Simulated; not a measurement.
# GdIn3 with antiparallel moments: spectral function in the small cell's zone, part 2 of 2

Aim: the bands of GdIn3 with antiparallel moments unfolded onto the small cell's zone, to see what the magnetic order does to them. Spin–orbit coupling is left out of the bands unless a step names it.

DFT, LDA+U, plane-wave PAW, default files, scalar-relativistic.

So far: The starting structure; Unfolding onto the small cell.

In doubt: warnings of the run leave room for a lower electronic state (step 2), so energies may not be the lowest and differences between runs may mislead.

### 2. Unfolding onto the small cell (continued)

Simulated valence spectra by photon energy, shown to 13 eV, since a deeper line would dwarf them at some energies; the 100 % can be that line's tail at the edge; this run's widths, added to any smearing of the DOS itself: Gaussian 0.6 eV, Lorentzian 0.2 eV plus 0.05 an eV of depth. Table of intensity by binding energy, zero at the Fermi level; values in % of the maximum within 13 eV:

```
binding energy (eV)  21.2 eV  40.8 eV  60 eV  1486.7 eV  5414.7 eV
               -1.0     2.69     1.10  0.911      0.823       2.29
               -0.5     8.49     1.77   1.18       1.38       4.68
                0.0     40.0     5.19   2.37       4.25       17.6
                0.5     73.2     8.71   3.52       6.84       28.2
                1.0     97.9     11.3   4.34       8.68       35.3
                1.5     79.0     9.35   3.86       7.80       33.1
                2.0     44.3     5.92   2.92       5.53       24.6
                2.5     32.5     4.90   2.73       4.85       22.1
                3.0     23.9     4.22   2.63       4.32       19.9
                3.5     23.1     4.44   2.89       4.74       22.7
                4.0     21.5     4.55   3.13       5.03       23.9
                4.5     24.8     5.33   3.72       6.26       30.9
                5.0     25.2     5.77   4.21       7.24       35.7
                5.5     18.3     5.20   4.24       6.86       30.1
                6.0     13.5     4.93   4.48       6.79       23.6
                6.5     12.7     5.48   5.44       8.55       23.8
                7.0     11.2     6.72   7.71       13.4       27.2
                7.5     10.2     10.9   15.5       31.3       38.2
                8.0     14.4     23.3   38.1       85.1       73.2
                8.5     12.2     23.2   37.6       82.0       68.2
                9.0     4.49     12.2   16.8       29.4       29.2
                9.5     1.85     9.80   11.3       13.1       16.5
               10.0     1.07     10.7   11.3       9.57       14.3
               10.5    0.727     13.0   13.3       9.21       15.5
               11.0    0.543     16.8   17.0       10.4       18.7
               11.5        -     23.1   23.2       13.3       24.6
               12.0        -     34.1   34.2       18.9       35.4
               12.5        -     56.0   56.0       30.2       56.8
```

Maxima picked by a test of local sharpness, so broad peaks and shoulders can be missing; peaks within 0.45 eV of a curve's cut are left out. Valence peaks, by row:

```
photon energy (eV)  binding energy (eV)  height (% of the maximum within 13 eV)  main shell  its share (%)
              21.2                  8.2                                   15.42       Gd 4f          77.05
              21.2                 4.75                                   26.59       Gd 5d          83.62
              21.2                  1.1                                     100       Gd 5d          85.65
              40.8                 22.8                                   22.77       Gd 5p             89
              40.8                20.65                                   26.03       Gd 5p          82.79
              40.8                 14.3                                   646.5       In 4d          99.89
              40.8                 8.25                                   26.88       Gd 4f          79.69
              40.8                  1.1                                   11.48       Gd 5d          74.28
                60                22.75                                   7.337       Gd 5p          65.54
                60                20.55                                   9.668       Gd 5p           52.3
                60                 14.3                                   646.9       In 4d          99.95
                60                 8.25                                   44.63       Gd 4f          88.39
                60                 1.15                                   4.432       Gd 5d          47.99
              1487                 22.8                                   18.89       Gd 5p           92.5
              1487                20.65                                   21.07       Gd 5p          88.17
              1487                 14.3                                   340.4       In 4d          99.72
              1487                 8.25                                     100       Gd 4f          96.03
              1487                 1.15                                   8.979       Gd 5d          51.77
              5415                 22.8                                     143       Gd 5p             98
              5415                20.65                                     154       Gd 5p          96.79
              5415                 14.3                                   636.5       In 4d          99.37
              5415                  8.2                                    82.2       Gd 4f          80.43
              5415                 4.95                                    35.8       In 5s          65.53
              5415                  1.2                                      37       In 5p          41.54
```

Window up to 2.3 eV. Shell moments, by row:

```
element  shell  occupied states an atom  centre of occupied part (eV)  rms width of occupied part (eV)  centre up to the window's top (eV)  rms width up to the window's top (eV)
     Gd     6s                   0.3675                        -5.584                            3.277                              -3.531                                  4.299
     Gd     5p                    5.836                        -21.75                            1.112                              -21.75                                  1.112
     Gd    6p*                   0.1664                         -4.48                            3.751                              -2.065                                  4.158
     Gd     5d                    2.519                        -2.461                            2.542                             -0.6552                                  2.761
     Gd     4f                    7.018                        -8.217                           0.4192                              -7.795                                  2.065
     In     5s                    1.164                        -5.102                            2.514                              -4.025                                   3.32
     In     5p                    1.889                        -3.482                            3.757                              -2.216                                  3.859
     In     4d                    9.977                        -14.25                           0.6112                              -14.24                                 0.7698
```

Spin density in the ac plane at fractional y = 0.000, with atoms of Gd and In within 0.2 Å of it.

Values in units of 1e0 e/Å³, 7 rows by 16 columns, each cell a mean:
```
 5.1  0.5  0.0  0.0  0.0  0.0 -0.1 -3.2 -4.9 -0.5  0.0  0.0  0.0  0.0  0.1  3.1
 0.1  0.0  0.0  0.0  0.0  0.0  0.0 -0.1 -0.1  0.0  0.0  0.0  0.0  0.0  0.0  0.1
 0.0  0.0  0.0  0.0  0.0  0.0  0.0  0.0  0.0  0.0  0.0  0.0  0.0  0.0  0.0  0.0
 0.0  0.0  0.0  0.0  0.0  0.0  0.0  0.0  0.0  0.0  0.0  0.0  0.0  0.0  0.0  0.0
 0.0  0.0  0.0  0.0  0.0  0.0  0.0  0.0  0.0  0.0  0.0  0.0  0.0  0.0  0.0  0.0
 0.5  0.1  0.0  0.0  0.0  0.0  0.0 -0.3 -0.5 -0.1  0.0  0.0  0.0  0.0  0.0  0.3
 8.2  0.8  0.0  0.0  0.0  0.0 -0.2 -5.2 -8.0 -0.9  0.0  0.0  0.0  0.0  0.2  5.1
```
Columns run along a (9.3 Å), rows up along c (4.6 Å). Atoms in or near the plane, at fractional coordinates: Gd at (0.00, 0.00), Gd at (0.50, 0.00), In at (0.25, 0.50), In at (0.75, 0.50).

Electrostatic potential energy in the ac plane at fractional y = 0.000, with atoms of Gd and In within 0.2 Å of it. With pseudopotentials it is smooth inside the atoms' cores, unlike the true potential.

Values in eV, 7 rows by 16 columns, each cell a mean:
```
-33 -14   9  14  15  12  -4 -29 -33 -14   9  14  15  12  -4 -30
 -2   7  11   9   8  11   9   0  -2   7  11   9   8  11   9   0
 13  13   4 -20 -24  -4  12  13  13  13   4 -19 -24  -4  12  13
 15  13  -3 -30 -32 -14  11  15  15  13  -3 -30 -32 -15  11  15
 11  12   7 -10 -14   2  12  12  11  12   7 -10 -14   2  12  12
-12   2  11  12  12  12   6  -9 -12   2  11  12  12  12   6  -9
-36 -18   8  14  15  11  -7 -33 -36 -18   8  14  15  12  -7 -34
```
Columns run along a (9.3 Å; values clipped at the 3rd and 97th percentile), rows up along c (4.6 Å). Atoms in or near the plane, at fractional coordinates: Gd at (0.00, 0.00), Gd at (0.50, 0.00), In at (0.25, 0.50), In at (0.75, 0.50).

ELF in the ac plane at fractional y = 0.000, with atoms of Gd and In within 0.2 Å of it. It is the smooth field of the valence electrons, not physical close to the nuclei.

Values, 7 rows by 16 columns, each cell a mean:
```
0.72 0.61 0.14 0.26 0.30 0.15 0.41 0.76 0.73 0.61 0.15 0.26 0.30 0.15 0.41 0.77
0.36 0.20 0.26 0.31 0.31 0.29 0.19 0.32 0.36 0.20 0.26 0.32 0.31 0.30 0.18 0.32
0.15 0.29 0.29 0.19 0.15 0.27 0.32 0.19 0.16 0.29 0.29 0.19 0.15 0.27 0.32 0.19
0.25 0.35 0.27 0.07 0.02 0.23 0.33 0.29 0.26 0.35 0.27 0.07 0.02 0.23 0.33 0.29
0.12 0.23 0.30 0.24 0.22 0.29 0.28 0.14 0.12 0.23 0.30 0.24 0.22 0.29 0.28 0.14
0.57 0.30 0.21 0.33 0.33 0.26 0.21 0.50 0.56 0.30 0.21 0.33 0.33 0.26 0.21 0.51
0.60 0.68 0.14 0.22 0.26 0.12 0.48 0.72 0.61 0.67 0.15 0.22 0.26 0.12 0.48 0.73
```
Columns run along a (9.3 Å), rows up along c (4.6 Å). Atoms in or near the plane, at fractional coordinates: Gd at (0.00, 0.00), Gd at (0.50, 0.00), In at (0.25, 0.50), In at (0.75, 0.50).

Recipe: projected DOS times atomic cross section and asymmetry factor (unpolarised light, 54.7° from the beam), occupied states only, Fermi edge at 20 K, a Lorentzian width of 0.2 eV growing by 0.05 eV per eV of binding energy, and a resolution of 0.6 eV. Curves are cut 10 eV under the photon energy, above any shell that the free atom's threshold puts out of reach, or at the lower edge of the window: 11.2 eV at 21.2 eV, 24.7 eV at 40.8 eV, 24.7 eV at 60 eV, 24.7 eV at 1486.7 eV and 24.7 eV at 5414.7 eV. A star in tables and legends marks shells that hold the states left over by the projection (0.1 % of the filled ones), a stand-in for orbitals that the files don't project on. Matrix elements of the solid and inelastic losses aren't modelled, nor non-dipole terms, which matter above 3 keV.

How the area divides among the shells (%):

```
shell  21.2 eV  40.8 eV  60 eV  1486.7 eV  5414.7 eV
Gd 5p      0.0      6.4    1.6        8.6       28.9
Gd 5d     77.7      1.8    0.5        1.5        2.1
Gd 4f      5.4      2.2    4.3       15.3        4.5
In 5s      0.2      0.1    0.2        1.4        5.1
In 5p     16.5      0.3    0.1        1.1        2.7
In 4d      0.0     89.1   93.4       72.1       56.6
```

States with weight above 0.08 nearest the zero at Γ of the zone, within the window kept, -8.9 to 2.6 eV (levels that the program groups as degenerate share a row):

```
E (eV)  weight, total  spin
 -1.32           1.99  down
 -1.32           1.99    up
 -1.32           0.99  down
 -1.32           0.99    up
  1.60           0.12  down
  1.60           0.12    up
  1.84           0.53  down
  1.84           0.53    up
  2.17           1.95  down
  2.17           1.95    up
```

States with weight above 0.08 nearest the zero at R of the zone, within the window kept, -8.9 to 2.6 eV (levels that the program groups as degenerate share a row):

```
E (eV)  weight, total  spin
 -1.99           1.00  down
 -1.99           1.00    up
 -1.98           2.00  down
 -1.98           2.00    up
  2.04           0.89  down
  2.04           0.89    up
  2.39           0.28  down
  2.39           0.28    up
  2.41           0.56  down
  2.41           0.56    up
```

At this lattice the functional leaves a pressure of -4.1 GPa, which narrows the bands against the functional's own equilibrium. At the Fermi level the DOS is 5.00 states/eV a cell, and on the broadened curves In 5p holds 45 % of the total there.

### 3. The host crystal

System of this step: GdIn3. The structure is cubic, space group Pm-3m (No. 221). Conventional cell: a = 4.639 Å, b = 4.639 Å, c = 4.639 Å, α = 90.00°, β = 90.00°, γ = 90.00°. Gd has 12 In at 3.28 Å nearest. Nearest to In lie 8 In at 3.28 Å and 4 Gd at 3.28 Å. Farther neighbours are not listed.

The perfect host is the reference for the supercell.

File input.yaml:

```yaml
crystal:
  lattice:
    - [4.63934027, 0.0, 0.0]
    - [0.0, 4.63934027, 0.0]
    - [0.0, 0.0, 4.63934027]
  atoms:
    - { symbol: Gd, position: [0.0, 0.0, 0.0], spin: 7.0 }
    - { symbol: In, position: [0.5, 0.5, 0.0] }
    - { symbol: In, position: [0.0, 0.5, 0.5] }
    - { symbol: In, position: [0.5, 0.0, 0.5] }
magnetization:
  spin_polarized: true
kpoints:
  mp_grid: { grid: [8, 8, 8] }
  band_path:
    path:
      - [[0.0, 0.0, 0.0], [0.0, 0.5, 0.0], [0.5, 0.5, 0.0], [0.0, 0.0, 0.0], [0.5, 0.5, 0.5], [0.0, 0.5, 0.0]]
      - [[0.5, 0.5, 0.5], [0.5, 0.5, 0.0]]
    npoints: 11
scf:
  occupations: { method: fermi_dirac, width: 0.05 }
  n_extra_bands: 12
hamiltonian:
  xc: lda
  pseudopotentials: { kind: paw }
  hubbard: [{ species: Gd, l: f, u_eff: 6 }]
output:
  forces: true
  stress: true
  dos:
    projected: true
    de: 0.05
    e_range: [-30, 12]
    nscf_kmesh: { grid: [12, 12, 12] }
  fatbands: true
```

The run is started by

```console
> dft run input.yaml --threads 4 --pin off --max-ram 10240MiB --backend cpu --events-out ev --progress --plain --runs-dir out
```

Numbers of over 12 decimals in the logs are rounded to 6 here.

The log of the run:

```text
[...]
Crystal: 4 atoms, lattice volume = 99.855 Å³
Basis set: ecut = 420 eV, 1935 PW (Γ)
Bands: 41, of which v1, the nominal top of the filled ones, is band 29 counted from 1 (28 counted from 0)
Symmetry: 48 space group operations
[...]
k-points: 35 of 512
[...]
Starting moments: Σ|m| = 7 μB on 1 of 4 sites
[...]
SCF iter   1: F=—  HF=-25500.508945 eV  |F-HF|=—  |Δ(HF+E_count)|=         —  Δρ=2.71e-2 (↑2.34e-2 ↓2.71e-2)  dr2=3.42e0  dr2_m=2.09e-1  M=7.012 μB ∫|m|=7.191 μB  β_m=0.30  ethr=3.10e-3  ⟨swp⟩=7.0  Hψ=11609  notcnv=0  defer=14
[...]
SCF iter  10: F=-25500.163933 eV  HF=-25500.163933 eV  |F-HF|=2.29e-10  |Δ(HF+E_count)|=   1.29e-8  Δρ=1.03e-6 (↑8.07e-7 ↓1.03e-6)  dr2=1.40e-9  dr2_m=5.38e-10  M=7.148 μB ∫|m|=7.290 μB  ethr=1.62e-10  ⟨swp⟩=8.6  Hψ=12826  notcnv=0
SCF 1 converged in 10 iterations: F = -25500.163933 eV  dr2 = 1.40e-9
[...]
NSCF: frozen V_eff on 68 k-points
[...]
SCF converged after 10 iterations
Magnetization: 7.1477 μB (32.0739 up, 24.9261 down)
Absolute magnetization: 7.2883 μB (∫|ρ↑−ρ↓|, with the PAW one-centre terms)
[...]
Per-site moments (μB) at R_I (Å): [(7.122603, 1.353210), (-0.013824, 1.353210), (-0.013824, 1.353210), (-0.013824, 1.353210)]
Free energy (F): -25500.163933 eV
[...]
Internal energy: -25500.151056 eV  (E = F + TS)
E sigma→0 (E₀):  -25500.157495 eV
Entropy (-TS):   -0.012878 eV (-3.219 meV/atom)
Fermi energy:    12.029258 eV
[...]
--- Stress (GPa, compression-positive) ---
       -4.219645       0.000000       0.000000
       -0.000000      -4.219645       0.000000
        0.000000      -0.000000      -4.219645
  P = ⅓ Tr σ = -4.2196 GPa (-42.196 kbar)
--- Band table (eV; the first three rows and the last of 70) ---
  k-point 0 ↑: bands = [... 25 lower, 3.7331, 3.7373, 9.0108, 9.0108, 10.6459, 10.6459, 10.6459, 13.7990, ... 8 higher]
  k-point 1 ↑: bands = [... 25 lower, 3.7343, 3.7375, 8.3093, 9.1108, 10.6400, 10.6400, 11.1327, 13.6244, ... 8 higher]
  k-point 2 ↑: bands = [... 25 lower, 3.7379, 3.7380, 7.1125, 9.4122, 10.6007, 10.6007, 11.9081, 12.7798, ... 8 higher]
  k-point 34 ↓: bands = [... 25 lower, 10.0813, 14.2888, 14.7242, 14.7242, 14.7242, 14.7676, 14.7676, 14.7676, ... 8 higher]
Occupation matrices written to <dir>
```

Wall time 23 s (4 threads of AMD EPYC 7B13 (Zen 3), shared host); peak memory 0.81 GiB.

This step gave:

```
free energy             : -25500.1639 eV
energy at zero smearing : -25500.1575 eV
smearing term TS        : 0.01288 eV
Fermi energy            : 12.03 eV
magnetization           : 7.148 μB
absolute magnetization  : 7.288 μB
site moments            : 7.123, -0.01382, -0.01382, -0.01382 μB
symmetry operations     : 48
pressure                : -4.220 GPa
DOS at the Fermi level  : 1.958 states/eV/cell
```

Electronic bands along the path, in eV, zero at the Fermi level; # counts the bands kept:

```
          point  up #12  up #13  up #14  up #15  down #5  down #6  down #7  down #8
              Γ   -1.40   -1.40    1.76    1.76    -1.36    -1.36     2.36     2.36
0.45 of the way   -1.43   -0.28    0.97    1.43    -1.32    -0.12     1.02     1.63
              X   -1.55   -1.20    1.42    1.60    -1.34    -0.87     1.49     1.49
0.55 of the way   -1.09   -0.09    0.84    0.85    -0.84     0.25     0.78     1.06
              M   -0.59   -0.59    1.16    1.95    -0.22    -0.22     1.26     1.73
0.45 of the way   -1.19   -0.47    0.11    1.33    -1.01    -0.42     0.48     1.69
              Γ   -1.40   -1.40    1.76    1.76    -1.36    -1.36     2.36     2.36
0.55 of the way   -1.22   -1.22    0.57    2.16    -0.98    -0.98     0.66     2.28
              R   -2.14   -2.14   -2.14    1.78    -1.96    -1.96    -1.96     2.25
0.55 of the way   -1.77   -1.64    0.47    1.94    -1.54    -1.45     0.65     2.08
              X   -1.55   -1.20    1.42    1.60    -1.34    -0.87     1.49     1.49
      jump to R   -2.14   -2.14   -2.14    1.78    -1.96    -1.96    -1.96     2.25
0.55 of the way   -1.41   -1.35   -1.35    2.20    -1.44    -1.12    -1.12     2.58
              M   -0.59   -0.59    1.16    1.95    -0.22    -0.22     1.26     1.73
```

Of the projections kept (Gd s, Gd d, Gd f, In s, In p, not projected), the largest for each band there; the rest of the weight can lie on other orbitals:

```
point     up #12     up #13     up #14     up #15    down #5    down #6    down #7    down #8
    Γ  In p 0.98  In p 0.98  Gd d 0.97  Gd d 0.97  In p 0.96  In p 0.96  Gd f 0.80  Gd f 0.80
    X  In p 0.54  Gd d 0.70  Gd d 0.50  In p 0.96  In p 0.60  Gd d 0.65  In p 0.80  In p 0.80
    M  Gd d 0.64  Gd d 0.64  In p 0.58  In p 0.97  Gd d 0.57  Gd d 0.57  In p 0.57  In p 0.80
    Γ  In p 0.98  In p 0.98  Gd d 0.97  Gd d 0.97  In p 0.96  In p 0.96  Gd f 0.80  Gd f 0.80
    R  In p 0.96  In p 0.96  In p 0.96  Gd s 0.97  In p 0.95  In p 0.95  In p 0.95  Gd s 0.97
    X  In p 0.54  Gd d 0.70  Gd d 0.50  In p 0.96  In p 0.60  Gd d 0.65  In p 0.80  In p 0.80
```

The spectra weight each projected shell by its atomic cross section (Dirac–Hartree–Slater) and angular factor, for linear light with the analyser at 10° from the polarisation. Broadening, on top of any smearing of the DOS itself: a Gaussian of 0.15 eV and a Lorentzian of 0.05 eV plus 0.05 times the binding energy (full widths), Fermi edge at 300 K. Curves are cut 10 eV under the photon energy, above any shell that the free atom's threshold puts out of reach, or at the lower edge of the window: 11.2 eV at 21.2 eV, 24.4 eV at 60 eV, 24.4 eV at 1486.7 eV, 24.4 eV at 2984.3 eV and 24.4 eV at 9251.7 eV. Dipole terms alone, which is rough above 3 keV; no background, satellites or final-state effects.

How the area divides among the shells (%):

```
shell  21.2 eV  60 eV  1486.7 eV  2984.3 eV  9251.7 eV
Gd 5p      0.0    2.2       10.0       20.6       48.5
Gd 5d     67.8    0.7        1.6        2.1        1.7
Gd 4f      6.7    3.8       13.6        7.1        1.6
In 5s      0.1    0.3        1.7        3.6       11.6
In 5p     25.2    0.1        1.2        2.1        3.5
In 4d      0.0   92.9       71.7       64.5       32.6
```

At this lattice the functional leaves a pressure of -4.2 GPa, which narrows the bands against the functional's own equilibrium. At the Fermi level the DOS is 1.96 states/eV a cell, and on the broadened curves In 5p holds 46 % of the total there.

### 4. Summary of results

* least gap of the main run, on its meshes and path: under 0.05 eV or none
* weight of the stored levels near the edges (6 eV each way at most) held by levels of under half a state: 3 %, in 1.5 levels a point
* strongest listed peak within 13 eV of the zero, at 1486.7 eV: 8.2 eV binding, mostly Gd 4f
* strongest listed peak within 13 eV of the zero, at 21.2 eV: 1.1 eV binding, mostly Gd 5d
* Gd 4f centre of the filled part: -8.22 eV (7.0 states an atom)

In words: In GdIn3 with antiparallel moments, 81 % of the unfolded weight of the stored levels near the edges (6 eV each way at most) lies in levels of weight 0.8 or more, which follow one band of the small cell, and 3 % in levels under 0.5 (counting the strongest levels, 40 or so a point); close or degenerate levels can share a band's weight without a visible splitting, and the cell has no clear gap on its mesh. At 21.2 eV the valence spectrum has its highest listed peaks within 10.8 eV at 1.1 eV (Gd 5d) and 4.8 eV (Gd 5d). At 1486.7 eV the valence spectrum has its highest listed peak within 13 eV at 8.2 eV (Gd 4f), and the deeper In 4d line at 14.3 eV is higher still (without the spin–orbit splitting that a measurement shows). The shell named is the one with most of the intensity, cross sections included, not always the one with most states there. The state is magnetic, reached from one typed start. The structure comes from a computed Materials Project entry, not from a measurement. Band theory can't give the multiplets or the screened and unscreened peaks that open f shells show in photoemission, so the f part is a rough guide. Spin–orbit coupling is left out, which matters for the heavy atoms here. Point labels of the unfolded spectra are those of the small cell's ideal zone; band tables of other cells use their own zones, and a strained cell shifts the points a little. In an ordered cell, fractional weights come from the new period, which folds the small cell's bands onto each other and mixes them.

[Logs are printed without paths, hosts, clocks, repeated set-up lines and the standing remarks that a program may print on its own settings, such as how far it seeks lower states.]

[Hosts, paths, dates, database ids (printed as entryN), source tags and the programs' standing remarks are cut or masked in the printed files.]

[Maps of the electrostatic potential energy from the program leave out the sawtooth potential of an applied field or a dipole correction, so their vacuum need not be flat; work functions include it.]
